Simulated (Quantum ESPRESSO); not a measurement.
## Angle-resolved view of the (100) face of fcc Ca (6-atom slab)

Wanted: the bands by layer, the work function or ionisation potential, and valence spectra of the (100) face of fcc Ca (6-atom slab).

Main program and level: Quantum ESPRESSO 7.5; DFT, PBEsol, plane waves, ultrasoft GBRV pseudopotentials, scalar-relativistic.

### Step 1. Starting point

Symmetry: Fm-3m, No. 225, cubic system. The conventional cell has a = 5.588 Å, b = 5.588 Å, c = 5.588 Å, α = 90.00°, β = 90.00°, γ = 90.00°. Nearest to Ca lie 12 Ca at 3.95 Å.

### Step 2. The crystal that the slab is cut from

The crystal itself, as given and without relaxation, is the reference for what the surface changes.

scf.in

```
&control
  calculation = 'scf'
  prefix = 'pes'
  outdir = './tmp'
  pseudo_dir = './pp'
  tprnfor = .true.
  tstress = .true.
/
&system
  ibrav = 0
  nat = 1
  ntyp = 1
  ecutwfc = 40.0
  ecutrho = 200.0
  occupations = 'smearing'
  nbnd = 9
  smearing = 'fd'
  degauss = 0.00367
/
&electrons
  conv_thr = 6e-09
  mixing_beta = 0.5
  electron_maxstep = 120
/
ATOMIC_SPECIES
Ca 40.0780 ca_pbesol_v1.uspp.F.UPF
CELL_PARAMETERS angstrom
 0.000000000 2.794200000 2.794200000
 2.794200000 0.000000000 2.794200000
 2.794200000 2.794200000 0.000000000
ATOMIC_POSITIONS crystal
Ca 0.000000000 0.000000000 0.000000000
K_POINTS automatic
8 8 8 0 0 0
```

Run with:

```sh
$ OMP_NUM_THREADS=1 mpirun -n 4 pw.x -nk 4 -in scf.in > scf.out
```

The log of the run:

```text
Program PWSCF v.7.5 starts

     This program is part of the open-source Quantum ESPRESSO suite
     for quantum simulation of materials; please cite
         "P. Giannozzi et al., J. Phys.:Condens. Matter 21 395502 (2009);
         "P. Giannozzi et al., J. Phys.:Condens. Matter 29 465901 (2017);
         "P. Giannozzi et al., J. Chem. Phys. 152 154105 (2020);
          URL
     in publications or presentations arising from this work. More details at

     Parallel version (MPI & OpenMP), running on       4 processor cores
     Number of MPI processes:                 4
     Threads/MPI process:                     1

     MPI processes distributed on     1 nodes
     34258 MiB available memory on the printing compute node when the environment starts

     Current dimensions of program PWSCF are:
     Max number of different atomic species (ntypx) = 10
     Max number of k-points (npk) =  40000
     Max angular momentum in pseudopotentials (lmaxx) =  4
     Message from routine setup:
     using ibrav=0 with symmetry is DISCOURAGED, use correct ibrav instead

     K-points division:     npool     =       4
     Subspace diagonalization in iterative solution of the eigenvalue problem:
     a serial algorithm will be used

     G-vector sticks info
     --------------------
     sticks:   dense  smooth     PW     G-vecs:    dense   smooth      PW
     Sum         769     613    199                14163     9985    1807

     Using Slab Decomposition

     bravais-lattice index     =            0
     lattice parameter (alat)  =       7.4674  a.u.
     unit-cell volume          =     294.4415 (a.u.)^3
     number of atoms/cell      =            1
     number of atomic types    =            1
     number of electrons       =        10.00
     number of Kohn-Sham states=            9
     kinetic-energy cutoff     =      40.0000  Ry
     charge density cutoff     =     200.0000  Ry
     scf convergence threshold =      6.0E-09
     mixing beta               =       0.5000
     number of iterations used =            8  plain     mixing
     Exchange-correlation= SLA  PW   PSX  PSC
                           (   1   4  10   8   0   0   0)

     celldm(1)=   7.467433  celldm(2)=   0.000000  celldm(3)=   0.000000
     celldm(4)=   0.000000  celldm(5)=   0.000000  celldm(6)=   0.000000

     crystal axes: (cart. coord. in units of alat)
               a(1) = (   0.000000   0.707107   0.707107 )
               a(2) = (   0.707107   0.000000   0.707107 )
               a(3) = (   0.707107   0.707107   0.000000 )

     reciprocal axes: (cart. coord. in units 2 pi/alat)
               b(1) = ( -0.707107  0.707107  0.707107 )
               b(2) = (  0.707107 -0.707107  0.707107 )
               b(3) = (  0.707107  0.707107 -0.707107 )

     PseudoPot. # 1 for Ca read from file:
     ./pp/ca_pbesol_v1.uspp.F.UPF
     Pseudo is Ultrasoft + core correction, Zval = 10.0
     Generated by new atomic code, or converted to UPF format
     Using radial grid of  845 points,  6 beta functions with:
                l(1) =   0
                l(2) =   0
                l(3) =   1
                l(4) =   1
                l(5) =   2
                l(6) =   2
     Q(r) pseudized with  8 coefficients,  rinner =    1.500   1.500   1.500
                                                       1.500   1.500

     atomic species   valence    mass     pseudopotential
     Ca               10.00    40.07800     Ca( 1.00)

     48 Sym. Ops., with inversion, found

   Cartesian axes

     site n.     atom                  positions (alat units)
         1        Ca     tau(   1) = (   0.0000000   0.0000000   0.0000000  )

     number of k points=    29  Fermi-Dirac smearing, width (Ry)=  0.0037
                       cart. coord. in units 2pi/alat
        k(    1) = (   0.0000000   0.0000000   0.0000000), wk =   0.0039062
        k(    2) = (   0.0883883   0.0883883  -0.0883883), wk =   0.0312500
        k(    3) = (   0.1767767   0.1767767  -0.1767767), wk =   0.0312500
        k(    4) = (   0.2651650   0.2651650  -0.2651650), wk =   0.0312500
        k(    5) = (  -0.3535534  -0.3535534   0.3535534), wk =   0.0156250
        k(    6) = (   0.1767767   0.0000000   0.0000000), wk =   0.0234375
        k(    7) = (   0.2651650   0.0883883  -0.0883883), wk =   0.0937500
        k(    8) = (   0.3535534   0.1767767  -0.1767767), wk =   0.0937500
        k(    9) = (  -0.2651650  -0.4419417   0.4419417), wk =   0.0937500
        k(   10) = (  -0.1767767  -0.3535534   0.3535534), wk =   0.0937500
        k(   11) = (  -0.0883883  -0.2651650   0.2651650), wk =   0.0937500
        k(   12) = (   0.0000000  -0.1767767   0.1767767), wk =   0.0468750
        k(   13) = (   0.3535534   0.0000000   0.0000000), wk =   0.0234375
        k(   14) = (   0.4419417   0.0883883  -0.0883883), wk =   0.0937500
        k(   15) = (  -0.1767767  -0.5303301   0.5303301), wk =   0.0937500
        k(   16) = (  -0.0883883  -0.4419417   0.4419417), wk =   0.0937500
[...]
k(   22) = (   0.3535534   0.1767767   0.0000000), wk =   0.0937500
        k(   23) = (  -0.2651650  -0.4419417   0.6187184), wk =   0.1875000
        k(   24) = (  -0.1767767  -0.3535534   0.5303301), wk =   0.0937500
        k(   25) = (  -0.1767767  -0.5303301   0.7071068), wk =   0.0937500
        k(   26) = (  -0.0883883  -0.4419417   0.6187184), wk =   0.1875000
        k(   27) = (   0.0000000  -0.3535534   0.5303301), wk =   0.0937500
        k(   28) = (  -0.7071068   0.1767767  -0.0000000), wk =   0.0468750
        k(   29) = (  -0.7071068   0.3535534   0.0000000), wk =   0.0234375

     Dense  grid:    14163 G-vectors     FFT dimensions: (  36,  36,  36)

     Smooth grid:     9985 G-vectors     FFT dimensions: (  32,  32,  32)

     Estimated max dynamical RAM per process >      23.04 MB

     Estimated total dynamical RAM >      81.77 MB

     Check: negative core charge=   -0.000001

     Initial potential from superposition of free atoms

     starting charge       9.9948, renormalised to      10.0000
     Starting wfcs are   10 randomized atomic wfcs

     total cpu time spent up to now is        0.3 secs

     per-process dynamical memory:    14.7 Mb

     Self-consistent Calculation

     iteration #  1     ecut=    40.00 Ry     beta= 0.50
     Davidson diagonalization with overlap
     ethr =  1.00E-02,  avg # of iterations =  2.3

     Threshold (ethr) on eigenvalues was too large:
     Diagonalizing with lowered threshold

     Davidson diagonalization with overlap
     ethr =  2.28E-05,  avg # of iterations =  4.9

     total cpu time spent up to now is        0.6 secs

     total energy              =     -74.84350741 Ry
     estimated scf accuracy    <       0.00129954 Ry

     iteration #  2     ecut=    40.00 Ry     beta= 0.50
     Davidson diagonalization with overlap
     ethr =  1.30E-05,  avg # of iterations =  1.6

     total cpu time spent up to now is        0.8 secs

     total energy              =     -74.84368222 Ry
     estimated scf accuracy    <       0.00026161 Ry

     iteration #  3     ecut=    40.00 Ry     beta= 0.50
     Davidson diagonalization with overlap
     ethr =  2.62E-06,  avg # of iterations =  2.4

     total cpu time spent up to now is        0.9 secs

     total energy              =     -74.84370106 Ry
     estimated scf accuracy    <       0.00001403 Ry

     iteration #  4     ecut=    40.00 Ry     beta= 0.50
     Davidson diagonalization with overlap
     ethr =  1.40E-07,  avg # of iterations =  2.6

     total cpu time spent up to now is        1.0 secs

     total energy              =     -74.84370328 Ry
     estimated scf accuracy    <       0.00000022 Ry

     iteration #  5     ecut=    40.00 Ry     beta= 0.50
     Davidson diagonalization with overlap
     ethr =  2.17E-09,  avg # of iterations =  3.2

     total cpu time spent up to now is        1.2 secs

     total energy              =     -74.84370336 Ry
     estimated scf accuracy    <       0.00000014 Ry

     iteration #  6     ecut=    40.00 Ry     beta= 0.50
     Davidson diagonalization with overlap
     ethr =  1.38E-09,  avg # of iterations =  1.5

     total cpu time spent up to now is        1.3 secs

     total energy              =     -74.84370337 Ry
     estimated scf accuracy    <       0.00000002 Ry

     iteration #  7     ecut=    40.00 Ry     beta= 0.50
     Davidson diagonalization with overlap
     ethr =  1.61E-10,  avg # of iterations =  2.9

     total cpu time spent up to now is        1.5 secs

     End of self-consistent calculation

          k = 0.0000 0.0000 0.0000 (  1243 PWs)   bands (ev):

   -37.2246 -18.2186 -18.2186 -18.2186   0.7362   6.9933   6.9933   6.9933
     8.0287

          k = 0.0884 0.0884-0.0884 (  1267 PWs)   bands (ev):

   -37.2228 -18.2370 -18.2211 -18.2211   0.9943   6.7274   7.0808   7.0808
     7.9599

          k = 0.1768 0.1768-0.1768 (  1260 PWs)   bands (ev):

   -37.2187 -18.2810 -18.2273 -18.2273   1.7297   6.0999   7.1247   7.1247
     8.0394

          k = 0.2652 0.2652-0.2652 (  1260 PWs)   bands (ev):

   -37.2145 -18.3245 -18.2334 -18.2334   2.8095   5.2852   6.9698   6.9698
     8.4491

          k =-0.3536-0.3536 0.3536 (  1260 PWs)   bands (ev):

   -37.2128 -18.3424 -18.2359 -18.2359   3.7224   4.5254   6.8864   6.8864
     8.6910

          k = 0.1768 0.0000 0.0000 (  1267 PWs)   bands (ev):

   -37.2223 -18.2364 -18.2253 -18.2253   1.0796   6.6640   7.1294   7.1294
     7.6965

          k = 0.2652 0.0884-0.0884 (  1276 PWs)   bands (ev):

   -37.2189 -18.2690 -18.2325 -18.2306   1.6547   6.2274   7.0925   7.2503
     7.6366

          k = 0.3536 0.1768-0.1768 (  1257 PWs)   bands (ev):

   -37.2147 -18.3102 -18.2390 -18.2386   2.6270   5.5754   6.7685   7.1758
     8.1475

          k =-0.2652-0.4419 0.4419 (  1251 PWs)   bands (ev):

   -37.2122 -18.3347 -18.2468 -18.2401   3.7531   4.7249   6.6222   7.0544
     8.7056

          k =-0.1768-0.3536 0.3536 (  1250 PWs)   bands (ev):

   -37.2128 -18.3288 -18.2492 -18.2359   3.3929   5.0404   6.6267   7.0709
     8.3824

          k =-0.0884-0.2652 0.2652 (  1263 PWs)   bands (ev):

   -37.2161 -18.2967 -18.2441 -18.2287   2.2693   5.8477   6.8030   7.2537
     7.8351

          k = 0.0000-0.1768 0.1768 (  1265 PWs)   bands (ev):

   -37.2203 -18.2585 -18.2325 -18.2225   1.4118   6.4075   7.0418   7.2665
     7.6787

          k = 0.3536 0.0000 0.0000 (  1283 PWs)   bands (ev):

   -37.2167 -18.2785 -18.2414 -18.2414   2.0469   6.0130   6.8882   7.5549
     7.5549

          k = 0.4419 0.0884-0.0884 (  1267 PWs)   bands (ev):

   -37.2134 -18.3048 -18.2521 -18.2486   2.8436   5.6601   6.3925   7.6710
     8.0471

          k =-0.1768-0.5303 0.5303 (  1247 PWs)   bands (ev):

   -37.2108 -18.3212 -18.2680 -18.2501   3.8980   5.1250   6.0961   7.5368
     8.7434

          k =-0.0884-0.4419 0.4419 (  1253 PWs)   bands (ev):

   -37.2106 -18.3178 -18.2801 -18.2448   4.2531   4.9769   5.9443   7.4252
     8.4165

          k = 0.0000-0.3536 0.3536 (  1264 PWs)   bands (ev):

[...]
k = 0.5303-0.0000 0.0000 (  1254 PWs)   bands (ev):

[...]
k =-0.0884-0.6187 0.6187 (  1249 PWs)   bands (ev):

[...]
k = 0.0000-0.5303 0.5303 (  1250 PWs)   bands (ev):

[...]
k =-0.7071 0.0000 0.0000 (  1234 PWs)   bands (ev):

[...]
k = 0.3536 0.1768 0.0000 (  1270 PWs)   bands (ev):

   -37.2156 -18.2918 -18.2500 -18.2350   2.3489   5.8970   6.6430   7.5310
     7.6562

          k =-0.2652-0.4419 0.6187 (  1254 PWs)   bands (ev):

   -37.2122 -18.3153 -18.2637 -18.2423   3.3740   5.3996   6.2445   7.3777
     8.1980

          k =-0.1768-0.3536 0.5303 (  1264 PWs)   bands (ev):

   -37.2108 -18.3254 -18.2680 -18.2462   4.3717   4.6241   6.1861   7.2843
     8.5308

          k =-0.1768-0.5303 0.7071 (  1256 PWs)   bands (ev):

   -37.2108 -18.3166 -18.2674 -18.2549   3.6615   5.4693   5.9366   7.8451
     8.3097

          k =-0.0884-0.4419 0.6187 (  1251 PWs)   bands (ev):

   -37.2094 -18.3141 -18.2855 -18.2577   4.5903   5.1283   5.6775   7.5384
     8.6066

          k = 0.0000-0.3536 0.5303 (  1254 PWs)   bands (ev):

   -37.2100 -18.3074 -18.2913 -18.2514   4.3174   5.4587   5.5166   7.4638
     8.4142

          k =-0.7071 0.1768-0.0000 (  1250 PWs)   bands (ev):

   -37.2089 -18.3250 -18.2746 -18.2647   4.5507   5.3089   5.5231   7.9669
     8.8669

          k =-0.7071 0.3536 0.0000 (  1232 PWs)   bands (ev):

   -37.2089 -18.2998 -18.2998 -18.2652   4.9287   5.3818   5.3818   7.1782
     8.8679

     the Fermi energy is     4.6655 ev

!    total energy              =     -74.84370337 Ry
     estimated scf accuracy    <          2.5E-09 Ry
     smearing contrib. (-TS)   =      -0.00088068 Ry
     internal energy E=F+TS    =     -74.84282269 Ry

     The total energy is F=E-TS. E is the sum of the following terms:
     one-electron contribution =     -39.97347980 Ry
     hartree contribution      =      20.17149446 Ry
     xc contribution           =     -11.62582541 Ry
     ewald contribution        =     -43.41501194 Ry

     convergence has been achieved in   7 iterations

     Forces acting on atoms (cartesian axes, Ry/au):

     atom    1 type  1   force =     0.00000000    0.00000000    0.00000000

     Total force =     0.000000     Total SCF correction =     0.000000

     Computing stress (Cartesian axis) and pressure

          total   stress  (Ry/bohr**3)                   (kbar)     P=      -11.85
  -0.00008053  -0.00000000  -0.00000000          -11.85       -0.00       -0.00
  -0.00000000  -0.00008053  -0.00000000           -0.00      -11.85       -0.00
  -0.00000000  -0.00000000  -0.00008053           -0.00       -0.00      -11.85

     XML data file, charge density, pseudopotentials, collected wavefunctions

     Called by init_run:

     Called by electrons:

     Called by c_bands:

     Called by *egterg:

     Called by h_psi:
                                        0.00s GPU  (     206 calls)

     General routines

     Parallel routines

=------------------------------------------------------------------------------=
   JOB DONE.
=------------------------------------------------------------------------------=
```

It took 2.2 s on 4 MPI ranks of Arm Neoverse V1, shared host.

This step gave:

| Item | Value |
| --- | --- |
| free energy | -1018.3005 eV |
| Fermi energy | 4.665 eV |
| pressure | -1.185 GPa |

The run ends at a pressure of -1.19 GPa.

(Continued in part 2 of 6.)

[Logs are printed without paths, hosts, clocks, repeated set-up lines and the standing remarks that a program may print on its own settings, such as how far it seeks lower states.]

[Hosts, paths, dates, database ids (printed as entryN), source tags and the programs' standing remarks are cut or masked in the printed files.]

[Maps of the electrostatic potential energy from the unnamed code leave out the sawtooth potential of an applied field or a dipole correction, so their vacuum need not be flat; work functions include it.]
